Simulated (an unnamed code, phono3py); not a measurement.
# Scattering channels in RbCl (Fm-3m), one at a time, part 2 of 5

Aim: with force constants in hand, see how mesh, solver, isotopes and boundaries change the conductivity of RbCl.

Measurements to reproduce:
- thermal conductivity 2.8 W/m/K near room temperature (given in “Combining the AFLOW GIBBS and Elastic Libraries to efficiently and robustly screen thermo-mechanical properties of solids”, 2017, arXiv:1611.05714)

phono3py 4.10.0; DFT LDA, scalar-relativistic, plane waves, PAW; phono3py on the unnamed code's force constants.

So far, κ at 300 K (W/m/K): step 2 (relaxation-time solution) 4.96; step 4 (isotopes none) 5.03; step 5 (q-mesh of the transport sums 3×3×3) 3.13; step 6 (q-mesh of the transport sums 5×5×5) 4.44.

The database entry behind the starting cell differs from later determinations by our own check (about 0.5 % short), so it need not match the best structure at ambient conditions.

## 7. Another q-mesh, third order supercell 3×3×3, supercell 6×6×6 (run 3)

The q-mesh of the transport sums changes, with the same scattering terms.

phono3py.yaml reads:

```yaml
phono3py:
  version: "4.10.0"
  frequency_unit_conversion_factor: 15.633302
  symmetry_tolerance: 1.00000e-05

physical_unit:
  atomic_mass: "AMU"
  length: "angstrom"

space_group:
  type: "Fm-3m"
  number: 225
  Hall_symbol: "-F 4 2 3"

primitive_matrix:
- [  1.000000000000000,  0.000000000000000,  0.000000000000000 ]
- [  0.000000000000000,  1.000000000000000,  0.000000000000000 ]
- [  0.000000000000000,  0.000000000000000,  1.000000000000000 ]

supercell_matrix:
- [   3,   0,   0 ]
- [   0,   3,   0 ]
- [   0,   0,   3 ]

# [primitive_cell block left out]
unit_cell:
  lattice:
  - [     0.000000000000000,     3.188540650900000,     3.188540650900000 ] # a
  - [     3.188540650900000,     0.000000000000000,     3.188540650900000 ] # b
  - [     3.188540650900000,     3.188540650900000,     0.000000000000000 ] # c
  points:
  - symbol: Rb # 1
    coordinates: [  0.000000000000000,  0.000000000000000,  0.000000000000000 ]
    mass: 85.467800
    reduced_to: 1
  - symbol: Cl # 2
    coordinates: [  0.500000000000000,  0.500000000000000,  0.500000000000000 ]
    mass: 35.450000
    reduced_to: 2

# [supercell block left out]
phonon_supercell_matrix:
- [   6,   0,   0 ]
- [   0,   6,   0 ]
- [   0,   0,   6 ]

# [phonon_primitive_cell block left out]
# [phonon_supercell block left out]
nac:
  born_effective_charge:
  - # 1 (Rb)
    - [  1.157822255154862,  0.000000000000000,  0.000000000000000 ]
    - [  0.000000000000000,  1.157822255154862,  0.000000000000000 ]
    - [  0.000000000000000,  0.000000000000000,  1.157822255154862 ]
  - # 2 (Cl)
    - [ -1.157822255154862,  0.000000000000000,  0.000000000000000 ]
    - [  0.000000000000000, -1.157822255154862,  0.000000000000000 ]
    - [  0.000000000000000,  0.000000000000000, -1.157822255154862 ]
  dielectric_constant:
    - [  2.518556897856578,  0.000000000000000,  0.000000000000000 ]
    - [  0.000000000000000,  2.518556897856579,  0.000000000000000 ]
    - [  0.000000000000000,  0.000000000000000,  2.518556897856579 ]
  unit_conversion_factor: 14.399645
```

The run is started by

```bash
$ phono3py phono3py.yaml --mesh 9 9 9 --br --isotope --ts 100 300
```

The log of the run:

```text
[banner, memory and clock lines left out]
Rust backend (phonors) using rayon (16 threads).
Running in phono3py.load mode.
Spglib version 2.8.0
----------------------------- General settings -----------------------------
Run mode: conductivity-RTA
HDF5 data compression filter: gzip
Crystal structure was read from "phono3py.yaml".
Supercell (dim): [3 3 3]
Phonon supercell (dim-fc2): [6 6 6]
Primitive matrix:
  [1. 0. 0.]
  [0. 1. 0.]
  [0. 0. 1.]
Spacegroup: Fm-3m (225)
Use -v option to watch primitive cell, unit cell, and supercell structures.
[...]
Number of triplets: 205
Frequency     group velocity (x, y, z)     |gv|
[...]
4.115   (  -0.000    1.582    0.355)    1.621
   4.148   (   0.000   -1.214   -0.438)    1.291
=================== End of collection of collisions ===================
----------- Thermal conductivity (W/m-k) with tetrahedron method -----------
#  T(K)        xx         yy         zz         yz         xz         xy
  100.0      15.978     15.978     15.978      0.000     -0.000     -0.000
  300.0       5.035      5.035      5.035      0.000     -0.000     -0.000

Thermal conductivity related properties were written into
"kappa-m999.hdf5".
Summary of calculation was written in "phono3py.yaml".
```

Wall time 3.2 s (16 threads of Arm Neoverse V2, shared host); peak memory 0.22 GiB; 5.7 s of CPU time.

W/m/K. Kappa, by row:

| T (K) | xx | yy | zz | yz | xz | xy |
| --- | --- | --- | --- | --- | --- | --- |
| 100 | 15.98 | 15.98 | 15.98 | 0 | 0 | 0 |
| 300 | 5.035 | 5.035 | 5.035 | 0 | 0 | 0 |

κ at 300 K goes from 4.96 in the base run to 5.04 W/(m K).

## 8. Another q-mesh, third order supercell 3×3×3, supercell 6×6×6 (run 4)

The q-mesh of the transport sums changes, with the same scattering terms.

phono3py.yaml is that of step 7.

The run is started by

```bash
$ phono3py phono3py.yaml --mesh 11 11 11 --br --isotope --ts 100 300
```

The log of the run:

```text
[banner, memory and clock lines left out]
Rust backend (phonors) using rayon (16 threads).
Running in phono3py.load mode.
Spglib version 2.8.0
----------------------------- General settings -----------------------------
Run mode: conductivity-RTA
HDF5 data compression filter: gzip
Crystal structure was read from "phono3py.yaml".
Supercell (dim): [3 3 3]
Phonon supercell (dim-fc2): [6 6 6]
Primitive matrix:
  [1. 0. 0.]
  [0. 1. 0.]
  [0. 0. 1.]
Spacegroup: Fm-3m (225)
Use -v option to watch primitive cell, unit cell, and supercell structures.
[...]
Number of triplets: 366
Frequency     group velocity (x, y, z)     |gv|
[...]
4.126   (  -0.721    1.274    0.000)    1.464
   4.140   (   0.318   -1.460   -0.000)    1.495
=================== End of collection of collisions ===================
----------- Thermal conductivity (W/m-k) with tetrahedron method -----------
#  T(K)        xx         yy         zz         yz         xz         xy
  100.0      16.072     16.072     16.072      0.000      0.000     -0.000
  300.0       5.047      5.047      5.047      0.000      0.000     -0.000

Thermal conductivity related properties were written into
"kappa-m111111.hdf5".
Summary of calculation was written in "phono3py.yaml".
```

It took 3.8 s on 16 threads; peak memory 0.22 GiB; 11 s of CPU time.

κ at 300 K goes from 4.96 in the base run to 5.05 W/(m K).

## 9. Another q-mesh, third order supercell 3×3×3, supercell 6×6×6 (run 5)

The q-mesh of the transport sums changes, with the same scattering terms.

phono3py.yaml is that of step 8.

The run is started by

```bash
$ phono3py phono3py.yaml --mesh 15 15 15 --br --isotope --ts 100 300
```

The log of the run:

```text
[banner, memory and clock lines left out]
Rust backend (phonors) using rayon (16 threads).
Running in phono3py.load mode.
Spglib version 2.8.0
----------------------------- General settings -----------------------------
Run mode: conductivity-RTA
HDF5 data compression filter: gzip
Crystal structure was read from "phono3py.yaml".
Supercell (dim): [3 3 3]
Phonon supercell (dim-fc2): [6 6 6]
Primitive matrix:
  [1. 0. 0.]
  [0. 1. 0.]
  [0. 0. 1.]
Spacegroup: Fm-3m (225)
Use -v option to watch primitive cell, unit cell, and supercell structures.
[...]
Number of triplets: 904
Frequency     group velocity (x, y, z)     |gv|
[...]
4.126   (  -0.509    1.411    0.000)    1.500
   4.139   (   0.238   -1.490   -0.000)    1.508
=================== End of collection of collisions ===================
----------- Thermal conductivity (W/m-k) with tetrahedron method -----------
#  T(K)        xx         yy         zz         yz         xz         xy
  100.0      15.769     15.769     15.769      0.000      0.000     -0.000
  300.0       4.938      4.938      4.938      0.000      0.000     -0.000

Thermal conductivity related properties were written into
"kappa-m151515.hdf5".
Summary of calculation was written in "phono3py.yaml".
```

It took 7.2 s on 16 threads; peak memory 0.22 GiB.

κ at 300 K goes from 4.96 in the base run to 4.94 W/(m K).

## 10. Another q-mesh, third order supercell 3×3×3, supercell 6×6×6 (run 6)

The q-mesh of the transport sums changes, with the same scattering terms.

phono3py.yaml is that of step 9.

The run is started by

```bash
$ phono3py phono3py.yaml --mesh 19 19 19 --br --isotope --ts 100 300
```

The log of the run:

```text
[banner, memory and clock lines left out]
Rust backend (phonors) using rayon (16 threads).
Running in phono3py.load mode.
Spglib version 2.8.0
----------------------------- General settings -----------------------------
Run mode: conductivity-RTA
HDF5 data compression filter: gzip
Crystal structure was read from "phono3py.yaml".
Supercell (dim): [3 3 3]
Phonon supercell (dim-fc2): [6 6 6]
Primitive matrix:
  [1. 0. 0.]
  [0. 1. 0.]
  [0. 0. 1.]
Spacegroup: Fm-3m (225)
Use -v option to watch primitive cell, unit cell, and supercell structures.
[...]
Number of triplets: 1810
Frequency     group velocity (x, y, z)     |gv|
[...]
4.127   (  -0.386    1.472    0.000)    1.521
   4.137   (   0.189   -1.505   -0.000)    1.517
=================== End of collection of collisions ===================
----------- Thermal conductivity (W/m-k) with tetrahedron method -----------
#  T(K)        xx         yy         zz         yz         xz         xy
  100.0      15.971     15.971     15.971      0.000      0.000     -0.000
  300.0       4.992      4.992      4.992      0.000      0.000     -0.000

Thermal conductivity related properties were written into
"kappa-m191919.hdf5".
Summary of calculation was written in "phono3py.yaml".
```

The job ended after 18 s (16 threads; peak memory 0.22 GiB; 2.9 min of CPU time).

κ at 300 K goes from 4.96 in the base run to 4.99 W/(m K).

## 11. Another q-mesh, third order supercell 3×3×3, supercell 6×6×6 (run 7)

The q-mesh of the transport sums changes, with the same scattering terms.

phono3py.yaml is that of step 10.

The run is started by

```bash
$ phono3py phono3py.yaml --mesh 25 25 25 --br --isotope --ts 100 300
```

The log of the run:

```text
[banner, memory and clock lines left out]
Rust backend (phonors) using rayon (16 threads).
Running in phono3py.load mode.
Spglib version 2.8.0
----------------------------- General settings -----------------------------
Run mode: conductivity-RTA
HDF5 data compression filter: gzip
Crystal structure was read from "phono3py.yaml".
Supercell (dim): [3 3 3]
Phonon supercell (dim-fc2): [6 6 6]
Primitive matrix:
  [1. 0. 0.]
  [0. 1. 0.]
  [0. 0. 1.]
Spacegroup: Fm-3m (225)
Use -v option to watch primitive cell, unit cell, and supercell structures.
[...]
Number of triplets: 4069
Frequency     group velocity (x, y, z)     |gv|
[...]
4.127   (  -0.000    1.575    0.142)    1.582
   4.137   (   0.000   -1.468   -0.170)    1.478
=================== End of collection of collisions ===================
----------- Thermal conductivity (W/m-k) with tetrahedron method -----------
#  T(K)        xx         yy         zz         yz         xz         xy
  100.0      15.969     15.969     15.969      0.000      0.000     -0.000
  300.0       4.982      4.982      4.982      0.000      0.000     -0.000

Thermal conductivity related properties were written into
"kappa-m252525.hdf5".
Summary of calculation was written in "phono3py.yaml".
```

It took 75 s on 16 threads; peak memory 0.22 GiB; 15 min of CPU time.

W/m/K. Kappa, by row:

| T (K) | xx | yy | zz | yz | xz | xy |
| --- | --- | --- | --- | --- | --- | --- |
| 100 | 15.97 | 15.97 | 15.97 | 0 | 0 | 0 |
| 300 | 4.982 | 4.982 | 4.982 | 0 | 0 | 0 |

κ at 300 K goes from 4.96 in the base run to 4.98 W/(m K).

## 12. Another q-mesh, third order supercell 3×3×3, supercell 6×6×6 (run 8)

The q-mesh of the transport sums changes, with the same scattering terms.

phono3py.yaml is that of step 11.

The run is started by

```bash
$ phono3py phono3py.yaml --mesh 31 31 31 --br --isotope --ts 100 300
```

The log of the run:

```text
[banner, memory and clock lines left out]
Rust backend (phonors) using rayon (16 threads).
Running in phono3py.load mode.
Spglib version 2.8.0
----------------------------- General settings -----------------------------
Run mode: conductivity-RTA
HDF5 data compression filter: gzip
Crystal structure was read from "phono3py.yaml".
Supercell (dim): [3 3 3]
Phonon supercell (dim-fc2): [6 6 6]
Primitive matrix:
  [1. 0. 0.]
  [0. 1. 0.]
  [0. 0. 1.]
Spacegroup: Fm-3m (225)
Use -v option to watch primitive cell, unit cell, and supercell structures.
[...]
Number of triplets: 7696
Frequency     group velocity (x, y, z)     |gv|
[...]
4.128   (  -0.218    1.532    0.000)    1.547
   4.135   (   0.117   -1.525   -0.000)    1.530
=================== End of collection of collisions ===================
----------- Thermal conductivity (W/m-k) with tetrahedron method -----------
#  T(K)        xx         yy         zz         yz         xz         xy
  100.0      15.946     15.946     15.946      0.000      0.000     -0.000
  300.0       4.969      4.969      4.969      0.000      0.000     -0.000

Thermal conductivity related properties were written into
"kappa-m313131.hdf5".
Summary of calculation was written in "phono3py.yaml".
```

The job ended after 4.1 min (16 threads; peak memory 0.22 GiB).

κ at 300 K goes from 4.96 in the base run to 4.97 W/(m K).

## 13. Mesh convergence

This step: DFT LDA, scalar-relativistic, plane waves, PAW (phono3py 4.10.0).

Series, by row:

| mesh points along each axis | kappa at 100 K (W/m/K) | kappa at 300 K (W/m/K) | seconds |
| --- | --- | --- | --- |
| 3 | 9.135 | 3.133 | 2.77 |
| 5 | 13.46 | 4.437 | 2.81 |
| 9 | 15.98 | 5.035 | 3.24 |
| 11 | 16.07 | 5.047 | 3.84 |
| 15 | 15.77 | 4.938 | 7.22 |
| 19 | 15.97 | 4.992 | 17.99 |
| 25 | 15.97 | 4.982 | 74.77 |
| 31 | 15.95 | 4.969 | 248.2 |

## 14. Boundary scattering, third order supercell 3×3×3, supercell 6×6×6

A boundary term v/L is added to each rate, a simple model of grains or a thin sample.

This step: DFT LDA, scalar-relativistic, plane waves, PAW; phono3py on the unnamed code's force constants (phono3py 4.10.0).

phono3py.yaml is that of step 12.

The run is started by

```bash
$ phono3py phono3py.yaml --mesh 17 17 17 --br --isotope --boundary-mfp 0.03 --ts 100 150 200 300 400 500
```

The log of the run:

```text
[banner, memory and clock lines left out]
Rust backend (phonors) using rayon (16 threads).
Running in phono3py.load mode.
Spglib version 2.8.0
----------------------------- General settings -----------------------------
Run mode: conductivity-RTA
HDF5 data compression filter: gzip
Crystal structure was read from "phono3py.yaml".
Supercell (dim): [3 3 3]
Phonon supercell (dim-fc2): [6 6 6]
Primitive matrix:
  [1. 0. 0.]
  [0. 1. 0.]
  [0. 0. 1.]
Spacegroup: Fm-3m (225)
Use -v option to watch primitive cell, unit cell, and supercell structures.
NAC parameters were read from "phono3py.yaml".
fc3 was read from "fc3.hdf5".
fc2 was read from "fc2.hdf5".
----------------------------- Force constants ------------------------------
Max drift of fc3: -0.00000000 (yyy) -0.00000000 (yyy) -0.00000000 (yyy)
Max drift of fc2: -0.00000000 (zz) -0.00000000 (zz)
--------------------------- Calculation settings ---------------------------
Non-analytical term correction (NAC): True
NAC unit conversion factor:  14.39964
BZ integration: Tetrahedron-method
Temperature:  100.0  150.0  200.0  300.0  400.0 ... 500.0
Cutoff frequency: 0.01
Mesh sampling: [ 17 17 17 ]
Generating grid system ... [ 17 17 17 ]
fc3-r2q-transformation over three atoms: True
--------------------------- Phonon calculations ----------------------------
  PRB 50, 13035(R) (1994), PRB 55, 10355 (1997)
  G-cutoff distance: 1.03, Number of G-points: 307, Lambda: 0.17
Running harmonic phonon calculations...
-------------------- Lattice thermal conductivity (RTA) --------------------
Running heat capacity calculations...
Running velocity calculations...
Running isotope scattering calculations with tetrahedron method...
======================= Grid point 0 (1/165) =======================
q-point: ( 0.00  0.00  0.00)
Boundary mean free path (micrometer): 0.03000
Mass variance parameters: 1.10e-04 5.83e-04
Number of triplets: 165
Frequency     group velocity (x, y, z)     |gv|
  -0.000   (   0.000    0.000    0.000)    0.000
  -0.000   (   0.000    0.000    0.000)    0.000
   0.000   (   0.000    0.000    0.000)    0.000
   3.951   (   0.000    0.000    0.000)    0.000
   3.951   (   0.000    0.000    0.000)    0.000
   3.951   (   0.000    0.000    0.000)    0.000
======================= Grid point 1 (2/165) =======================
q-point: ( 0.06  0.00  0.00)
Boundary mean free path (micrometer): 0.03000
Mass variance parameters: 1.10e-04 5.83e-04
Number of triplets: 489
Frequency     group velocity (x, y, z)     |gv|
   0.377   ( -13.537   13.537   13.537)   23.447
   0.377   ( -13.537   13.537   13.537)   23.447
   0.484   ( -17.396   17.396   17.396)   30.131
   3.943   (   0.551   -0.551   -0.551)    0.954
   3.943   (   0.551   -0.551   -0.551)    0.954
   5.466   (   1.443   -1.443   -1.443)    2.499
[162 grid points left out]
======================= Grid point 1322 (165/165) =======================
q-point: ( 0.71  0.47  0.24)
Boundary mean free path (micrometer): 0.03000
Mass variance parameters: 1.10e-04 5.83e-04
Number of triplets: 1305
Frequency     group velocity (x, y, z)     |gv|
   1.763   (  -0.000   10.382    1.185)   10.450
   1.887   (   0.000   -9.513   -5.423)   10.950
   2.501   (  -0.000    4.929   -1.491)    5.150
   3.852   (   0.000   -1.690    0.764)    1.855
   4.124   (  -0.000    1.582    0.205)    1.595
   4.140   (   0.000   -1.402   -0.224)    1.420
=================== End of collection of collisions ===================
----------- Thermal conductivity (W/m-k) with tetrahedron method -----------
#  T(K)        xx         yy         zz         yz         xz         xy
  100.0       5.095      5.095      5.095      0.000      0.000     -0.000
  150.0       4.293      4.293      4.293      0.000      0.000     -0.000
  200.0       3.689      3.689      3.689      0.000      0.000     -0.000
  300.0       2.883      2.883      2.883      0.000      0.000     -0.000
  400.0       2.374      2.374      2.374      0.000      0.000     -0.000
  500.0       2.022      2.022      2.022      0.000      0.000     -0.000

Thermal conductivity related properties were written into
"kappa-m171717.hdf5".
Summary of calculation was written in "phono3py.yaml".
```

It took 11 s on 16 threads; peak memory 0.22 GiB; 94 s of CPU time.

This step gave:

```yaml
kappa_at_300_k: 2.883 W/m/K
kappa_xx_yy_zz_at_300_k: 2.883, 2.883, 2.883 W/m/K
```

W/m/K. Kappa, by row:

| T (K) | xx | yy | zz | yz | xz | xy |
| --- | --- | --- | --- | --- | --- | --- |
| 100 | 5.095 | 5.095 | 5.095 | 0 | 0 | 0 |
| 150 | 4.293 | 4.293 | 4.293 | 0 | 0 | 0 |
| 200 | 3.689 | 3.689 | 3.689 | 0 | 0 | 0 |
| 300 | 2.883 | 2.883 | 2.883 | 0 | 0 | 0 |
| 400 | 2.374 | 2.374 | 2.374 | 0 | 0 | 0 |
| 500 | 2.022 | 2.022 | 2.022 | 0 | 0 | 0 |

κ at 300 K goes from 4.96 in the base run to 2.88 W/(m K).

## 15. Boundary scattering, third order supercell 3×3×3, supercell 6×6×6 (run 2)

A boundary term v/L is added to each rate, a simple model of grains or a thin sample.

phono3py.yaml is that of step 14.

The run is started by

```bash
$ phono3py phono3py.yaml --mesh 17 17 17 --br --isotope --boundary-mfp 0.1 --ts 100 150 200 300 400 500
```

The log of the run:

```text
[banner, memory and clock lines left out]
Rust backend (phonors) using rayon (16 threads).
Running in phono3py.load mode.
Spglib version 2.8.0
----------------------------- General settings -----------------------------
Run mode: conductivity-RTA
HDF5 data compression filter: gzip
Crystal structure was read from "phono3py.yaml".
Supercell (dim): [3 3 3]
Phonon supercell (dim-fc2): [6 6 6]
Primitive matrix:
  [1. 0. 0.]
  [0. 1. 0.]
  [0. 0. 1.]
Spacegroup: Fm-3m (225)
Use -v option to watch primitive cell, unit cell, and supercell structures.
[...]
#  T(K)        xx         yy         zz         yz         xz         xy
  100.0       8.951      8.951      8.951      0.000      0.000     -0.000
  150.0       6.736      6.736      6.736      0.000      0.000     -0.000
  200.0       5.410      5.410      5.410      0.000      0.000     -0.000
  300.0       3.901      3.901      3.901      0.000      0.000     -0.000
  400.0       3.061      3.061      3.061      0.000      0.000     -0.000
  500.0       2.523      2.523      2.523      0.000      0.000     -0.000

Thermal conductivity related properties were written into
"kappa-m171717.hdf5".
Summary of calculation was written in "phono3py.yaml".
```

Wall time 9.9 s (16 threads); peak memory 0.22 GiB; 93 s of CPU time.

Numbers from this step:

| Item | Value |
| --- | --- |
| κ at 300 K | 3.901 W/m/K |
| κ xx, yy, zz at 300 K | 3.901, 3.901, 3.901 W/m/K |

κ at 300 K goes from 4.96 in the base run to 3.90 W/(m K).

(Part 2 of 5 ends here.)

[Logs are printed without paths, hosts, clocks, repeated set-up lines and the standing remarks that a program may print on its own settings, such as how far it seeks lower states.]

[Hosts, paths, dates, database ids (printed as entryN), source tags and the programs' standing remarks are cut or masked in the printed files.]

[A step with changed settings may run another functional than the one named; its input shows which.]
